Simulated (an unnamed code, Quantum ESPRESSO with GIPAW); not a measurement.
# 7Li and 17O NMR of Li2O, calculated

Wanted: NMR shieldings for each site of Li2O.

**The experiment to be reproduced.** 6Li isotropic shift 2.8 ppm, in “The Effect of Disorder on Endogenous MAS-DNP: Study of Silicate Glasses and Crystals” (Thomas et al., J. Phys. Chem. C (2023); PMC10009812), quoting earlier work. Shifts are on the scales named with the reference lines below.

Program: Quantum ESPRESSO with GIPAW 8.0dev (patched build). Level of theory: DFT, PBE, plane-wave PAW (pslibrary 1.0.0 recipes), scalar-relativistic, GIPAW; a patched development version of the program. Results are calculated unless marked as measured.

**1. The starting structure**

It takes space group Fm-3m (No. 225, cubic). Conventional cell: a = 4.610 Å, b = 4.610 Å, c = 4.610 Å, α = 90.00°, β = 90.00°, γ = 90.00°. Nearest to O lie 8 Li at 2.00 Å. Nearest to Li lie 4 O at 2.00 Å. Farther neighbours and most contacts between anions are not listed.

The cell is an entry of the Crystallography Open Database.

**2. The SCF step**

First the ground state. The response equations take the occupied wavefunctions as exact, so conv_thr is set much tighter than for an energy. No empty states are asked for: the response is solved without them. The mesh has a spacing of 0.40 Å⁻¹ at most. The PAW files were made with ld1.x from the pslibrary 1.0.0 recipes, with GIPAW reconstruction switched on.

Contents of scf.in:

```
&control
  calculation = 'scf'
  prefix = 'x'
  outdir = './tmp/'
  pseudo_dir = './'
/
&system
  ibrav = 0
  nat = 3
  ntyp = 2
  ecutwfc = 55
  ecutrho = 330
  nbnd = 6
/
&electrons
  conv_thr = 1.0d-10
  mixing_beta = 0.7
  electron_maxstep = 100
/
ATOMIC_SPECIES
  O 15.999 O.pbe-n-kjpaw_psl.1.0.0-gipaw.UPF
  Li 6.940 Li.pbe-sl-kjpaw_psl.1.0.0-gipaw.UPF
CELL_PARAMETERS angstrom
  0.00000000 2.30500000 2.30500000
  2.30500000 0.00000000 2.30500000
  2.30500000 2.30500000 0.00000000
ATOMIC_POSITIONS crystal
  O 0.00000000 0.00000000 0.00000000
  Li 0.75000000 0.75000000 0.75000000
  Li 0.25000000 0.25000000 0.25000000
K_POINTS automatic
  6 6 6 0 0 0
```

Command:

```console
$ mpirun -np 4 pw.x -nk 4 -in scf.in > scf.out
```

What it wrote:

```text
using ibrav=0 with symmetry is DISCOURAGED, use correct ibrav instead

     bravais-lattice index     =            0
     lattice parameter (alat)  =       6.1601  a.u.
     unit-cell volume          =     165.2873 (a.u.)^3
     number of atoms/cell      =            3
     number of atomic types    =            2
     number of electrons       =        12.00
     number of Kohn-Sham states=            6
     kinetic-energy cutoff     =      55.0000  Ry
     charge density cutoff     =     330.0000  Ry
     scf convergence threshold =      1.0E-10
     mixing beta               =       0.7000
     number of iterations used =            8  plain     mixing
     Exchange-correlation= SLA-PW-PBX-PBC
                           (   1   4   3   4   0   0   0)
[...]
O                 6.00    15.99900     O ( 1.00)
     Li                3.00     6.94000     Li( 1.00)

     48 Sym. Ops., with inversion, found
[...]
number of k points=    16
[...]
Dense  grid:    16625 G-vectors     FFT dimensions: (  36,  36,  36)

     Smooth grid:     9185 G-vectors     FFT dimensions: (  30,  30,  30)

     Check: negative core charge=   -0.000004

     Initial potential from superposition of free atoms

     starting charge      11.9908, renormalised to      12.0000
     Starting wfcs are   14 randomized atomic wfcs

     Self-consistent Calculation

     iteration #  1     ecut=    55.00 Ry     beta= 0.70
     Davidson diagonalization with overlap
     ethr =  1.00E-02,  avg # of iterations =  1.0

     total energy              =     -71.71374357 Ry
     estimated scf accuracy    <       0.52783099 Ry

     iteration #  2     ecut=    55.00 Ry     beta= 0.70
     Davidson diagonalization with overlap
     ethr =  4.40E-03,  avg # of iterations =  5.3

     total energy              =     -71.90644634 Ry
     estimated scf accuracy    <       0.60500687 Ry

     iteration #  3     ecut=    55.00 Ry     beta= 0.70
     Davidson diagonalization with overlap
     ethr =  4.40E-03,  avg # of iterations =  2.0

     total energy              =     -71.87908642 Ry
     estimated scf accuracy    <       0.11265236 Ry

[...]
c_bands:  1 eigenvalues not converged
[...]
total energy              =     -72.01658878 Ry
[...]
iteration # 52     ecut=    55.00 Ry     beta= 0.70
     Davidson diagonalization with overlap
     ethr =  2.95E-12,  avg # of iterations =  1.0

     total energy              =     -72.01658878 Ry
     estimated scf accuracy    <          2.2E-09 Ry

     iteration # 53     ecut=    55.00 Ry     beta= 0.70
     Davidson diagonalization with overlap
     ethr =  2.95E-12,  avg # of iterations =  6.1

     End of self-consistent calculation
     [one-electron energies left out]

!    total energy              =     -72.01658878 Ry
     total all-electron energy =      -180.863495 Ry
     estimated scf accuracy    <          1.1E-11 Ry

     The total energy is the sum of the following terms:
     one-electron contribution =     -26.43217069 Ry
     hartree contribution      =      16.09878118 Ry
     xc contribution           =     -14.97799490 Ry
     ewald contribution        =     -37.29920307 Ry
     one-center paw contrib.   =      -9.40600130 Ry

     convergence has been achieved in  53 iterations
[...]
JOB DONE.
```

Elapsed: 7.9 s, on 4 MPI ranks of Arm Neoverse V1, shared host; peak memory 0.25 GiB.

It converged in 53 cycles to an estimated accuracy of 1e-11 Ry, on 16 irreducible k-points.

**3. Shieldings**

A uniform field breaks periodicity, so gipaw.x applies it as a wave of small q and takes the limit. It solves for the first-order states, builds the induced current and gets the field at each nucleus by Biot–Savart; the PAW spheres add what the smooth waves miss near the nuclei. pawproj makes the reconstruction use the PAW data sets' own projectors.

Contents of nmr.in:

```
&inputgipaw
  job = 'nmr'
  prefix = 'x'
  tmp_dir = './tmp/'
  restart_mode = 'from_scratch'
  verbosity = 'low'
  q_gipaw = 0.01
  spline_ps = .true.
  conv_threshold = 1.0d-14
  use_nmr_macroscopic_shape = .false.
  pawproj(1) = .true.
  pawproj(2) = .true.
/
```

Command:

```console
$ mpirun -np 4 gipaw.x -in nmr.in > nmr.out
```

What it wrote:

```text
[banner, memory and clock lines left out]
[a note of our patched build left out]

     Parallelizing q-star over 1 images

     IMPORTANT: XC functional enforced from input :
     Exchange-correlation= PBE
                           (   1   4   3   4   0   0   0)
     Any further DFT definition will be discarded
     Please, verify this is what you really want

     Check: negative core charge=   -0.000004
[...]
alpha_pv=     85.8882 eV

     spline_ps is .false., expect some extrapolation errors

     q-space interpolation up to    66.00 Rydberg

     GIPAW job: nmr
     NMR macroscopic correction: no
[...]
Computing the magnetic susceptibility     isolve=0    ethr=  0.1000E-13
     Starting from scratch
     k-point #    1 of    16      pool #  1    cpu time:       0.4
[...]
End of magnetic susceptibility calculation

     f-sum rule (1st term):
            -9.3355         -0.0000          0.0000
            -0.0000         -9.3355          0.0000
            -0.0000          0.0000         -9.3355

     f-sum rule (2nd term):
            -0.0896         -0.0000         -0.0000
            -0.0000         -0.0896          0.0000
            -0.0000          0.0000         -0.0896

     f-sum rule (should be    -9.4241):
            -9.4251         -0.0000         -0.0000
            -0.0000         -9.4251          0.0000
            -0.0000          0.0000         -9.4251

[... susceptibilities left out ...]
     Contributions to the NMR chemical shifts: -------------------------------

     Macroscopic shape contribution in ppm:                    0.00
             0.0000          0.0000          0.0000
             0.0000          0.0000          0.0000
             0.0000          0.0000          0.0000

     Core contribution in ppm:

     Atom  1  O   pos: (  0.000000  0.000000  0.000000)  core sigma:         271.07
     Atom  2  Li  pos: (  1.060660  1.060660  1.060660)  core sigma:           0.00
     Atom  3  Li  pos: (  0.353553  0.353553  0.353553)  core sigma:           0.00

     Bare contribution in ppm:

     Atom  1  O   pos: (  0.000000  0.000000  0.000000)  bare sigma:          56.27
[...]
Atom  2  Li  pos: (  1.060660  1.060660  1.060660)  bare sigma:          11.73
[...]
Atom  3  Li  pos: (  0.353553  0.353553  0.353553)  bare sigma:          11.73
[...]
Diamagnetic contribution in ppm:

     Atom  1  O   pos: (  0.000000  0.000000  0.000000)  dia sigma:          17.46
[...]
Atom  2  Li  pos: (  1.060660  1.060660  1.060660)  dia sigma:          69.09
[...]
Atom  3  Li  pos: (  0.353553  0.353553  0.353553)  dia sigma:          69.09
[...]
Paramagnetic contribution in ppm:

     Atom  1  O   pos: (  0.000000  0.000000  0.000000)  para sigma:          72.91
[...]
Atom  2  Li  pos: (  1.060660  1.060660  1.060660)  para sigma:          -2.88
[...]
Atom  3  Li  pos: (  0.353553  0.353553  0.353553)  para sigma:          -2.88
[...]
Paramagnetic US occ-occ contribution in ppm:

     Atom  1  O   pos: (  0.000000  0.000000  0.000000)  para_oo sigma:          -0.46
[...]
Atom  2  Li  pos: (  1.060660  1.060660  1.060660)  para_oo sigma:          -0.01
[...]
Atom  3  Li  pos: (  0.353553  0.353553  0.353553)  para_oo sigma:          -0.01
[...]
Paramagnetic US L_R Q_R contribution in ppm:

     Atom  1  O   pos: (  0.000000  0.000000  0.000000)  para_lq sigma:        -212.91
[...]
Atom  2  Li  pos: (  1.060660  1.060660  1.060660)  para_lq sigma:          -0.35
[...]
Atom  3  Li  pos: (  0.353553  0.353553  0.353553)  para_lq sigma:          -0.35
[...]
Total NMR chemical shifts in ppm: ---------------------------------------
     (adopting the Simpson convention for anisotropy and asymmetry)-----------

     Atom  1  O   pos: (  0.000000  0.000000  0.000000)  Total sigma:         204.34
           204.3394         -0.0000         -0.0000
            -0.0000        204.3394         -0.0000
            -0.0000         -0.0000        204.3394

     O       1    anisotropy:     -0.00    eta:    0.0000
[...]
Atom  2  Li  pos: (  1.060660  1.060660  1.060660)  Total sigma:          77.58
            77.5793          0.0000          0.0000
             0.0000         77.5793         -0.0000
             0.0000         -0.0000         77.5793

     Li      2    anisotropy:     -0.00    eta:    0.0000
[...]
Atom  3  Li  pos: (  0.353553  0.353553  0.353553)  Total sigma:          77.58
[... its tensor is left out ...]
```

Elapsed: 24 s, on 4 MPI ranks; peak memory 0.2 GiB.

The f-sum rule is met to 0.0010 of 9.4 (0.01 %). Converged shieldings require that this miss be small, but a small miss does not prove them.

From the symmetric part of each tensor, with principal values σ11 ≤ σ22 ≤ σ33: σ_iso is their mean, the span is σ33 − σ11 and the skew 3(σ_iso − σ22)/span. (gipaw.x prints an anisotropy in another convention.)

| site | atom no. | atoms in cell | σ_iso (ppm) | span (ppm) | skew |
| --- | --- | --- | --- | --- | --- |
| O | 1 | 1 | 204.3 | 0.0 | - |
| Li | 2 | 2 | 77.58 | 0.00 | - |

The macroscopic shape term is switched off. For a spherical sample the valence susceptibility of this run would add about 6 ppm to every site, a rough estimate, since the susceptibility converges slowly and lacks part of the PAW terms. Differences within the crystal don't depend on it, but shieldings of different compounds can't be compared to better than a few ppm without it.

O and Li sit on cubic site symmetry, where the tensor must be isotropic.

How the isotropic values are made up (ppm). The core part is that of the free atom's core; bare is the current of the smooth valence states; the last two are what the PAW spheres add to the diamagnetic and the paramagnetic current:

| site | core | bare | reconstruction, dia | reconstruction, para |
| --- | --- | --- | --- | --- |
| O | 271.1 | 56.3 | 17.5 | -140.5 |
| Li | 0.0 | 11.7 | 69.1 | -3.2 |

**4. Sites, surroundings and shifts**

A shielding is counted from the bare nucleus and a shift from a reference compound, with the opposite sign. Here the reference is a mean over several measured solids, with the slope held at one.

Shifts follow from reference lines fitted to measured solids with this functional and these files. 7Li: δ = (88.36 − σ), zero at aqueous Li+, fitted to 4 measured values, from Li2S, LiBr, LiCl and LiF, with a scatter of 1.00 ppm r.m.s. (this compound left out), with σ taken with the shape term of a sphere (6.5 ppm here). Kinds of site that fitted badly were split off after the misses were seen, so the scatter is that of the points kept.

Covalently bonded atoms count as neighbours within 1.18 times the sum of their radii. Otherwise a cation's neighbours lie within 1.2 times its shortest bond (1.3 for large cations, each anion's radius taken off where they differ), and an anion's are the cations that count it.

| site | atom no. | atoms in cell | surroundings | bonds (Å) | δ_iso (ppm) |
| --- | --- | --- | --- | --- | --- |
| O | 1 | 1 | bound to Li8 | 1.996 | - |
| Li | 2 | 2 | LiO4 | 1.996 | 4.32 |

**5. Other settings and structures**

Each row names what was changed: another mesh tests the sampling of the zone; the other centring of the mesh tests the sampling; another cell volume at fixed fractional coordinates shows the pull of bond length; another functional shows how far the paramagnetic term hangs on the exchange-correlation form.

Changes of σ_iso (ppm) against the run above (PBE, cutoffs 55 and 330 Ry, mesh 6×6×6, 2.1 min). Times are CPU times of pw.x and gipaw.x together, on 4 MPI ranks of Arm Neoverse V1, shared host; on a shared host they are rough. A run is marked as doubtful where the f-sum miss passes 0.015 electrons, or that much for each three atoms in larger cells (with Tl, Pb, Hg, Bi or Sn a third of that, or a mesh spacing over 0.26 Å⁻¹), or where the susceptibility is unphysically large.

| run | CPU time | f-sum miss | O | Li |
| --- | --- | --- | --- | --- |
| mesh 8×8×8 | 3.5 min | 3.0e-4 | +0.2 | +0.00 |
| mesh shifted | 3.7 min | 3.0e-4 | +0.3 | +0.00 |
| volume × 0.960 | 2 min | 0.0010 | +2.5 | -0.44 |
| revPBE | 2.2 min | 0.0012 | +7.1 | +0.56 |
| mesh 3×3×3 (marked) | 44 s | 0.11 | -29.5 | -0.26 |

The largest move is -29.5 ppm, on O, from mesh 3×3×3.

**6. A bad input**

For contrast, the same job on a spoilt input.

nmr.in, as its differences from that of step 3:

```diff
@@ -1,3 +1,3 @@
 &inputgipaw
-  job = 'nmr'
+  job = 'shielding'
   prefix = 'x'
```

What it wrote:

```text
[banner, memory and clock lines left out]
[a note of our patched build left out]

     Parallelizing q-star over 1 images

     IMPORTANT: XC functional enforced from input :
     Exchange-correlation= PBE
                           (   1   4   3   4   0   0   0)
     Any further DFT definition will be discarded
     Please, verify this is what you really want

     Check: negative core charge=   -0.000004
[...]
alpha_pv=     85.8882 eV

     spline_ps is .false., expect some extrapolation errors

     q-space interpolation up to    66.00 Rydberg

     GIPAW job: shielding

     Error in routine gipaw_main:
     wrong or undefined job in input

     stopping ...
```

Wall time 0.84 s (4 MPI ranks); peak memory 0.19 GiB.

The program stopped with an error: Error in routine gipaw_main: wrong or undefined job in input. The fault: an unknown job. 

**7. Comparison with the measured values**

| quantity | site | measured | calculated | difference |
| --- | --- | --- | --- | --- |
| 6Li isotropic shift (ppm) | Li | 2.8 | 4.32 | +1.52 |

**8. What came out**

| Property | Result |
| --- | --- |
| 7Li shift | 4.32 ppm |
| 17O shielding without shape term | 204.3 ppm |

**Reading.** 7Li has one site (LiO4), with isotropic shift 4.32 ppm. Verdict on the shifts: 7Li good, missed by 1.6 ppm at most, 1.5 times the scatter of its line. Going to mesh 8×8×8 changes no isotropic shielding by more than 0.25 ppm, so the main run is converged in that respect. A higher cutoff was not carried through on these files. The largest change with the functional is 7.1 ppm in absolute shielding; part of that drops out once each functional has its own reference line. This build of gipaw.x prints that it is not audited and that its numbers are no references by themselves. It also reports spline_ps as false although the input sets it; why was not traced. pw.x warned of eigenvalues not converged in some cycles of 6 ground-state runs, which then met the threshold.

[Banner, clock, file and message-heading lines were taken out of the pw.x and gipaw.x logs.]

[Logs are printed without paths, hosts, clocks, repeated set-up lines and the standing remarks that a program may print on its own settings, such as how far it seeks lower states.]

[Hosts, paths, dates, database ids (printed as entryN), source tags and the programs' standing remarks are cut or masked in the printed files.]

[Where no reference line passes its bar on scatter, no shift is given, so a measured shift of this compound may stand uncompared.]
